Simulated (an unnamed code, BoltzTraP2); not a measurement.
# Cs2Se: deformation potentials from strained cells

What does a small strain do to the gap and valleys of Cs2Se? The cell was relaxed beforehand at this level; its volume lies 11.0 % under that of the starting entry.

Program: the unnamed code. Level of theory: DFT LDA, scalar-relativistic, plane waves, PAW. Results are calculated unless marked as measured.

### 1. Starting point

The structure is cubic, space group Fm-3m (No. 225). Conventional cell: a = 8.131 Å, b = 8.131 Å, c = 8.131 Å, α = 90.00°, β = 90.00°, γ = 90.00°. Nearest to Cs lie 4 Se at 3.52 Å. Se has 8 Cs at 3.52 Å nearest. Farther neighbours and most contacts between anions are not listed. That group holds within 0.01 Å; judged at 0.001 Å it is R-3m (No. 166).

Coordinates:

```cif
data_structure
_symmetry_space_group_name_H-M 'Fm-3m'
_symmetry_Int_Tables_number 225
_cell_length_a 8.1312
_cell_length_b 8.1312
_cell_length_c 8.1312
_cell_angle_alpha 90.000
_cell_angle_beta 90.000
_cell_angle_gamma 90.000
_cell_volume 537.60
loop_
_atom_site_label
_atom_site_type_symbol
_atom_site_symmetry_multiplicity
_atom_site_Wyckoff_symbol
_atom_site_fract_x
_atom_site_fract_y
_atom_site_fract_z
_atom_site_occupancy
Cs1 Cs 8 c 0.75000 0.75000 0.25000 1
Se1 Se 4 a 0.00000 0.00000 0.00000 1
```

### 2. Tighter thresholds

The runs that follow take small differences, which need a base closer to rest than an ordinary relaxation gives.

Input file input.yaml:

```yaml
crystal:
  lattice:
    - [2.8758477687, 1.6603714834, 4.6911516908]
    - [-2.8758477687, 1.6603714834, 4.6911516908]
    - [0.0, -3.3207429668, 4.6911516908]
  atoms:
    - { symbol: Cs, position: [0.7498612266, 0.7498612266, 0.7498612266] }
    - { symbol: Cs, position: [0.2501387734, 0.2501387734, 0.2501387734] }
    - { symbol: Se, position: [1.0, 0.0, 0.0] }
kpoints:
  mp_grid: { grid: [6, 6, 6] }
hamiltonian:
  xc: lda
scf:
  occupations: { method: fixed }
output:
  forces: true
  stress: true
  eigenvalues: true
relax:
  adjacent_minimum: "off"
  f_tol: 0.001
  max_steps: 60
  cell: { stress_tol: 0.01 }
```

The run is started by

```
$ dft run input.yaml --threads 2 --pin off --max-ram 5120MiB --backend cpu --events-out ev --progress --plain --runs-dir out
```

Numbers of over 12 decimals in the logs are rounded to 6 here.

Log:

```text
Engine: dft, aarch64-unknown-linux-gnu
Pseudopotentials: kind: paw
Pseudopotential: Cs, paw, valence charge 9, recommended cutoff 420 eV (normal), Cs.paw
Pseudopotential: Se, paw, valence charge 16, recommended cutoff 420 eV (normal), Se.paw
Functional definition: SPW92
  exchange = slater_x
  correlation = pw_c
Crystal: 3 atoms, lattice volume = 134.401 Å³
Basis set: ecut = 420 eV, 2685 PW (Γ)
[...]
cell:  # Å, volume = 134.1137 Å³
    - [2.873401, 1.658959, 4.689107]
    - [-2.873401, 1.658959, 4.689107]
    - [-4.46763586575034e-19, -3.317917, 4.689107]
  atoms:
    - { symbol: Cs, position: [0.749928, 0.749928, 0.749928] }
    - { symbol: Cs, position: [0.250072, 0.250072, 0.250072] }
    - { symbol: Se, position: [1.000000, -5.551115123125783e-17, 0.0] }
[key lines of the parts left out:]
SCF converged after 5 iterations
Free energy (F): -16396.429201 eV
Fermi energy:    4.591315 eV
P = ⅓ Tr σ = 0.0006 GPa (0.006 kbar)
```

Run time: 11 s. Hardware: 2 threads of Arm Neoverse V1, shared host; peak memory 0.42 GiB; 21 s of CPU time.

Little changed from the start: no atom moved by 0.005 Å and no cell edge by 0.1 %.

Numbers from this step:

```
free energy                         : -16396.4292 eV
pressure                            : 6.26e-4 GPa
energy per atom                     : -5465.4764 eV
volume per atom                     : 44.70 Å³
VBM k                               : 0, -0.5, -0.5
CBM k                               : 0, 0, 0
gap on the ground-state mesh        : 1.722 eV
direct gap on the ground-state mesh : 2.424 eV
```

### 3. Effective masses

Central differences along 13 directions give the curvature at each extremum. Two step lengths are used, which the caption names.

Input file input.yaml:

```yaml
crystal:
  lattice:
    - [2.8734006119, 1.6589586168, 4.6891074186]
    - [-2.8734006119, 1.6589586168, 4.6891074186]
    - [0.0, -3.3179172335, 4.6891074186]
  atoms:
    - { symbol: Cs, position: [0.7499277987, 0.7499277987, 0.7499277987] }
    - { symbol: Cs, position: [0.2500722013, 0.2500722013, 0.2500722013] }
    - { symbol: Se, position: [1.0, 0.0, 0.0] }
kpoints:
  mp_grid: { grid: [6, 6, 6] }
hamiltonian:
  xc: lda
scf:
  occupations: { method: gaussian, width: 0.01 }
  n_extra_bands: 9
output:
  eigenvalues: true
  eigenstates:
    kpoints:
      - [0.0, 0.0, 0.0]
      - [0.003658527, -0.003658527, 0.0]
      - [0.002112252, 0.002112252, -0.004224503]
      - [0.005970357, 0.005970357, 0.005970357]
      - [0.004080557, -0.001093382, -0.002987175]
      - [0.001093382, -0.004080557, 0.002987175]
      - [0.006808649, 0.00163471, 0.00422168]
      - [-0.00163471, -0.006808649, -0.00422168]
      [... 151 more points cut here ...]
checkpoint:
  read: start.run
  write: ck
  compress: false
  write_wavefunctions: false
  write_every: 100000
```

Log:

```text
[...]
Crystal: 3 atoms, lattice volume = 134.114 Å³
Basis set: ecut = 420 eV, 2685 PW (Γ)
Bands: 26, of which v1, the nominal top of the filled ones, is band 17 counted from 1 (16 counted from 0)
Symmetry: 12 space group operations
[...]
k-points: 32 of 216
[...]
--- Band table (eV; the first three rows and the last of 32) ---
  k-point 0: bands = [... 13 lower, -3.1347, 3.8420, 3.8420, 3.8427, 6.3137, 7.7861, 7.7861, 10.1609, ... 5 higher]
  k-point 1: bands = [... 13 lower, -3.0928, 3.8517, 3.9359, 3.9365, 6.8561, 7.9981, 7.9992, 9.4821, ... 5 higher]
  k-point 2: bands = [... 13 lower, -3.0905, 4.0395, 4.1402, 4.1405, 7.7173, 8.5283, 8.5325, 9.1045, ... 5 higher]
  k-point 31: bands = [... 13 lower, -3.1373, 4.2051, 4.2525, 4.2525, 7.8724, 8.8869, 8.8869, 9.2771, ... 5 higher]
[key lines of the parts left out:]
SCF converged after 3 iterations
Free energy (F): -16396.429201 eV
Fermi energy:    5.452532 eV
```

The job ended after 11 s (2 threads; peak memory 0.51 GiB; 22 s of CPU time).

Numbers from this step:

```yaml
gap: 1.722 eV
least_direct_gap_at_the_extrema: 2.424 eV
```

Principal masses from central differences at 0.008 and 0.03 1/Å; none where several bands meet, where no mass tensor could be fitted or where the gap at the point is too small for a parabola. Band extrema:

| band | point | k1 | k2 | k3 | valleys in the zone | degeneracy | E - E_VBM (eV) | direct gap there (eV) | m1 (m_e) | m2 (m_e) | m3 (m_e) | DOS mass of one valley (m_e) | conductivity mass (m_e) | non-parabolicity (1/eV) |
| --- | --- | --- | --- | --- | --- | --- | --- | --- | --- | --- | --- | --- | --- | --- |
| conduction | Γ | 0 | 0 | 0 | 1 | 1 | 1.722 | 2.471 | 0.308 | 0.308 | 0.308 | 0.308 | 0.308 | - |
| conduction | F | 0 | -0.5 | -0.5 | 3 | 1 | 2.424 | 2.424 | 0.52 | 1.09 | 1.09 | 0.854 | 0.8 | - |
| valence | F | 0 | -0.5 | -0.5 | 3 | 2 | 0 | 2.424 | - | - | - | - | - | - |

The refined gap is 1.722 eV, within a few meV of the value on the ground-state mesh. Spin–orbit coupling is left out, and with these heavy atoms it can move the edges and change the masses.

### 4. Strained cell: uniform, +0.5 %

Uniform scaling of the cell gives the volume potentials and the stiffness against it.

The cell differs from the one that the last finished run ended in (a 5.744 → 5.773 Å, b 5.744 → 5.773 Å, c 5.744 → 5.773 Å).

Input file input.yaml:

```yaml
crystal:
  lattice:
    - [2.8877676149, 1.6672534098, 4.7125529557]
    - [-2.8877676149, 1.6672534098, 4.7125529557]
    - [0.0, -3.3345068197, 4.7125529557]
  atoms:
    - { symbol: Cs, position: [0.7499277987, 0.7499277987, 0.7499277987] }
    - { symbol: Cs, position: [0.2500722013, 0.2500722013, 0.2500722013] }
    - { symbol: Se, position: [1.0, 0.0, 0.0] }
kpoints:
  mp_grid: { grid: [6, 6, 6] }
hamiltonian:
  xc: lda
scf:
  occupations: { method: gaussian, width: 0.01 }
  n_extra_bands: 7
output:
  forces: true
  stress: true
  eigenvalues: true
  eigenstates:
    kpoints: [[0.0, 0.0, 0.0], [0.0, 0.5, 0.5], [0.5, 0.0, 0.5], [0.5, 0.5, 0.0]]
  write_potential: true
  volumetric_format: npy
relax:
  adjacent_minimum: "off"
  f_tol: 0.002
  max_steps: 30
```

Log:

```text
[...]
k-point 31: bands = [... 13 lower, -3.2915, 4.0784, 4.1381, 4.1381, 7.7422, 8.7523, 8.7523, 9.0811, ... 3 higher]
--- Relaxed structure (2 steps of the walk, 2 accepted, 0 SCFs on fresh bases) ---
  F+E_penalty+E_count = -16396.42769834 eV   max|allowed force component| = 3.810e-4 eV/Å
  atoms:
    - { symbol: Cs, position: [0.749928, 0.749928, 0.749928] }
    - { symbol: Cs, position: [0.250072, 0.250072, 0.2500722013] }
    - { symbol: Se, position: [1.0, 1.1102230246251565e-16, 0.0] }
[key lines of the parts left out:]
SCF converged after 3 iterations
Free energy (F): -16396.427698 eV
Fermi energy:    5.313980 eV
P = ⅓ Tr σ = -0.2352 GPa (-2.352 kbar)
```

The job ended after 6.1 s (2 threads; peak memory 0.42 GiB).

No atom moved by 0.005 Å in the relaxation.

From the run's Fermi level; bands 1 to 17 are filled. Levels at the listed points:

| k1 | k2 | k3 | band 15 (eV) | band 16 (eV) | band 17 (eV) | band 18 (eV) | band 19 (eV) | band 20 (eV) |
| --- | --- | --- | --- | --- | --- | --- | --- | --- |
| 0 | 0 | 0 | -1.57 | -1.57 | -1.569 | 0.8493 | 2.359 | 2.359 |
| 0 | 0.5 | 0.5 | -1.759 | -0.8494 | -0.8494 | 1.583 | 2.952 | 3.262 |
| 0.5 | 0 | 0.5 | -1.759 | -0.8494 | -0.8494 | 1.583 | 2.952 | 3.262 |
| 0.5 | 0.5 | 0 | -1.759 | -0.8494 | -0.8494 | 1.583 | 2.952 | 3.262 |

The pressure is -0.24 GPa.

### 5. Strained cell: uniform, -0.5 %

The same strain reversed: the difference of the two runs gives the linear term.

The cell differs from the one that the last finished run ended in (a 5.773 → 5.716 Å, b 5.773 → 5.716 Å, c 5.773 → 5.716 Å).

input.yaml: that of step 4 with these lines changed.

```diff
@@ -2,5 +2,5 @@
   lattice:
-    - [2.8877676149, 1.6672534098, 4.7125529557]
-    - [-2.8877676149, 1.6672534098, 4.7125529557]
-    - [0.0, -3.3345068197, 4.7125529557]
+    - [2.8590336088, 1.6506638237, 4.6656618815]
+    - [-2.8590336088, 1.6506638237, 4.6656618815]
+    - [0.0, -3.3013276473, 4.6656618815]
   atoms:
```

Log:

```text
[...]
Crystal: 3 atoms, lattice volume = 132.112 Å³
Basis set: ecut = 420 eV, 2637 PW (Γ)
Bands: 24, of which v1, the nominal top of the filled ones, is band 17 counted from 1 (16 counted from 0)
Symmetry: 12 space group operations
[...]
k-points: 32 of 216
[...]
--- Relaxed structure (2 steps of the walk, 2 accepted, 0 SCFs on fresh bases) ---
  F+E_penalty+E_count = -16396.42763022 eV   max|allowed force component| = 2.663e-4 eV/Å
  atoms:
    - { symbol: Cs, position: [0.7499277987, 0.7499277987, 0.7499277987] }
    - { symbol: Cs, position: [0.2500722013, 0.2500722013, 0.250072] }
    - { symbol: Se, position: [1.0, 5.551115123125783e-17, 5.551115123125783e-17] }
[key lines of the parts left out:]
SCF converged after 2 iterations
Free energy (F): -16396.427630 eV
Fermi energy:    5.594185 eV
P = ⅓ Tr σ = 0.2541 GPa (2.541 kbar)
```

Wall time 6.9 s (2 threads); peak memory 0.42 GiB; 14 s of CPU time.

Hardly anything moved in the relaxation; the energy changed by under 0.2 meV an atom.

From the run's Fermi level; bands 1 to 17 are filled. Levels at the listed points:

| k1 | k2 | k3 | band 15 (eV) | band 16 (eV) | band 17 (eV) | band 18 (eV) | band 19 (eV) | band 20 (eV) |
| --- | --- | --- | --- | --- | --- | --- | --- | --- |
| 0 | 0 | 0 | -1.652 | -1.652 | -1.651 | 0.8731 | 2.308 | 2.308 |
| 0 | 0.5 | 0.5 | -1.823 | -0.8733 | -0.8732 | 1.541 | 2.962 | 3.24 |
| 0.5 | 0 | 0.5 | -1.823 | -0.8733 | -0.8732 | 1.541 | 2.962 | 3.24 |
| 0.5 | 0.5 | 0 | -1.823 | -0.8733 | -0.8732 | 1.541 | 2.962 | 3.24 |

The pressure is 0.25 GPa.

### 6. Strained cell: along x, +0.5 %

A stretch along x gives the potentials and stresses for that axis.

The cell differs from the one that the last finished run ended in (a 5.716 → 5.751 Å, b 5.716 → 5.751 Å, c 5.716 → 5.744 Å, γ 60.0 → 60.3°).

input.yaml: that of step 5 with these lines changed.

```diff
@@ -2,5 +2,5 @@
   lattice:
-    - [2.8590336088, 1.6506638237, 4.6656618815]
-    - [-2.8590336088, 1.6506638237, 4.6656618815]
-    - [0.0, -3.3013276473, 4.6656618815]
+    - [2.8877676149, 1.6589586168, 4.6891074186]
+    - [-2.8877676149, 1.6589586168, 4.6891074186]
+    - [0.0, -3.3179172335, 4.6891074186]
   atoms:
```

Log:

```text
[...]
Crystal: 3 atoms, lattice volume = 134.784 Å³
Basis set: ecut = 420 eV, 2685 PW (Γ)
Bands: 24, of which v1, the nominal top of the filled ones, is band 17 counted from 1 (16 counted from 0)
Symmetry: 4 space group operations
[...]
k-points: 68 of 216
[...]
k-point 67: bands = [... 13 lower, -3.1895, 4.1675, 4.2131, 4.2158, 7.8269, 8.8237, 8.8654, 9.2161, ... 3 higher]
--- Relaxed structure (3 steps of the walk, 3 accepted, 0 SCFs on fresh bases) ---
  F+E_penalty+E_count = -16396.42895354 eV   max|allowed force component| = 2.348e-4 eV/Å
  atoms:
    - { symbol: Cs, position: [0.749308, 0.749308, 0.750572] }
    - { symbol: Cs, position: [0.250692, 0.250692, 0.249428] }
    - { symbol: Se, position: [1.000000, 0.0, 5.551115123125783e-17] }
[key lines of the parts left out:]
SCF converged after 4 iterations
Free energy (F): -16396.428954 eV
Fermi energy:    5.407217 eV
P = ⅓ Tr σ = -0.0799 GPa (-0.799 kbar)
```

Elapsed: 20 s, on 2 threads; peak memory 0.5 GiB.

Step by step:

| step | energy less that of the first step (eV) | largest force component (eV/Å) |
| --- | --- | --- |
| 1 | 0.0000 | 0.0079 |
| 2 | 0.0000 | 0.0046 |
| 3 | 0.0000 | 0.0002 |

The run keeps the 4 symmetry operations that it works with, so distortions that break them were not tested.

The relaxed structure:

```cif
data_structure
_symmetry_space_group_name_H-M 'P 1'
_symmetry_Int_Tables_number 1
_cell_length_a 5.7514
_cell_length_b 5.7514
_cell_length_c 5.7442
_cell_angle_alpha 60.071
_cell_angle_beta 60.071
_cell_angle_gamma 60.277
_cell_volume 134.78
loop_
_atom_site_label
_atom_site_type_symbol
_atom_site_fract_x
_atom_site_fract_y
_atom_site_fract_z
_atom_site_occupancy
Cs1 Cs 0.74931 0.74931 0.75057 1
Cs2 Cs 0.25069 0.25069 0.24943 1
Se3 Se 0.00000 0.00000 0.00000 1
```

From the run's Fermi level; bands 1 to 17 are filled. Levels at the listed points:

| k1 | k2 | k3 | band 15 (eV) | band 16 (eV) | band 17 (eV) | band 18 (eV) | band 19 (eV) | band 20 (eV) |
| --- | --- | --- | --- | --- | --- | --- | --- | --- |
| 0 | 0 | 0 | -1.601 | -1.597 | -1.595 | 0.8561 | 2.338 | 2.344 |
| 0 | 0.5 | 0.5 | -1.782 | -0.8607 | -0.8561 | 1.566 | 2.956 | 3.251 |
| 0.5 | 0 | 0.5 | -1.782 | -0.8607 | -0.8561 | 1.566 | 2.956 | 3.251 |
| 0.5 | 0.5 | 0 | -1.78 | -0.8594 | -0.8579 | 1.573 | 2.949 | 3.26 |

First to last step the energy falls by 0.000 eV; the largest move, 0.005 Å, is that of Cs2 and 1 other atom alike.

### 7. Strained cell: along x, -0.5 %

The same strain reversed: the difference of the two runs gives the linear term.

The cell differs from the one that the last finished run ended in (a 5.751 → 5.737 Å, b 5.751 → 5.737 Å, γ 60.3 → 59.8°).

input.yaml: that of step 6 with these lines changed.

```diff
@@ -2,4 +2,4 @@
   lattice:
-    - [2.8877676149, 1.6589586168, 4.6891074186]
-    - [-2.8877676149, 1.6589586168, 4.6891074186]
+    - [2.8590336088, 1.6589586168, 4.6891074186]
+    - [-2.8590336088, 1.6589586168, 4.6891074186]
     - [0.0, -3.3179172335, 4.6891074186]
```

Log:

```text
[...]
Crystal: 3 atoms, lattice volume = 133.443 Å³
Basis set: ecut = 420 eV, 2661 PW (Γ)
Bands: 24, of which v1, the nominal top of the filled ones, is band 17 counted from 1 (16 counted from 0)
Symmetry: 4 space group operations
[...]
k-points: 68 of 216
[...]
k-point 67: bands = [... 13 lower, -3.0839, 4.2433, 4.2898, 4.2924, 7.9176, 8.9078, 8.9505, 9.3379, ... 3 higher]
--- Relaxed structure (3 steps of the walk, 3 accepted, 0 SCFs on fresh bases) ---
  F+E_penalty+E_count = -16396.42896493 eV   max|allowed force component| = 2.150e-4 eV/Å
  atoms:
    - { symbol: Cs, position: [0.750604, 0.750604, 0.749276] }
    - { symbol: Cs, position: [0.249396, 0.249396, 0.250724] }
    - { symbol: Se, position: [1.0, -1.1102230246251565e-16, -5.551115123125783e-17] }
[key lines of the parts left out:]
SCF converged after 4 iterations
Free energy (F): -16396.428965 eV
Fermi energy:    5.500519 eV
P = ⅓ Tr σ = 0.0831 GPa (0.831 kbar)
```

Elapsed: 21 s, on 2 threads; peak memory 0.5 GiB; 41 s of CPU time.

Relaxation path:

| step | energy less that of the first step (eV) | largest force component (eV/Å) |
| --- | --- | --- |
| 1 | 0.0000 | 0.0084 |
| 2 | 0.0000 | 0.0048 |
| 3 | -0.0001 | 0.0002 |

The run keeps the 4 symmetry operations that it works with, so distortions that break them were not tested.

The relaxed structure:

```xyz
3
Lattice="2.8590 1.6590 4.6891 -2.8590 1.6590 4.6891 0.0000 -3.3179 4.6891" Properties=species:S:1:pos:R:3 pbc="T T T"
Cs    0.0000    0.0044   10.5528
Cs    0.0000   -0.0044    3.5146
Se    2.8590    1.6590    4.6891
```

From the run's Fermi level; bands 1 to 17 are filled. Levels at the listed points:

| k1 | k2 | k3 | band 15 (eV) | band 16 (eV) | band 17 (eV) | band 18 (eV) | band 19 (eV) | band 20 (eV) |
| --- | --- | --- | --- | --- | --- | --- | --- | --- |
| 0 | 0 | 0 | -1.627 | -1.626 | -1.622 | 0.8641 | 2.321 | 2.327 |
| 0 | 0.5 | 0.5 | -1.802 | -0.8688 | -0.8641 | 1.557 | 2.955 | 3.25 |
| 0.5 | 0 | 0.5 | -1.802 | -0.8688 | -0.8641 | 1.557 | 2.955 | 3.25 |
| 0.5 | 0.5 | 0 | -1.804 | -0.8667 | -0.8655 | 1.549 | 2.962 | 3.241 |

First to last step the energy falls by 0.000 eV; the largest move, 0.005 Å, is that of Cs1 and 1 other atom alike.

(Part 1 of 2 ends here.)

[Launcher and loader lines and one remark on files are left out of these logs.]

[Logs are printed without paths, hosts, clocks, repeated set-up lines and the standing remarks that a program may print on its own settings, such as how far it seeks lower states.]

[Hosts, paths, dates, database ids (printed as entryN), source tags and the programs' standing remarks are cut or masked in the printed files.]
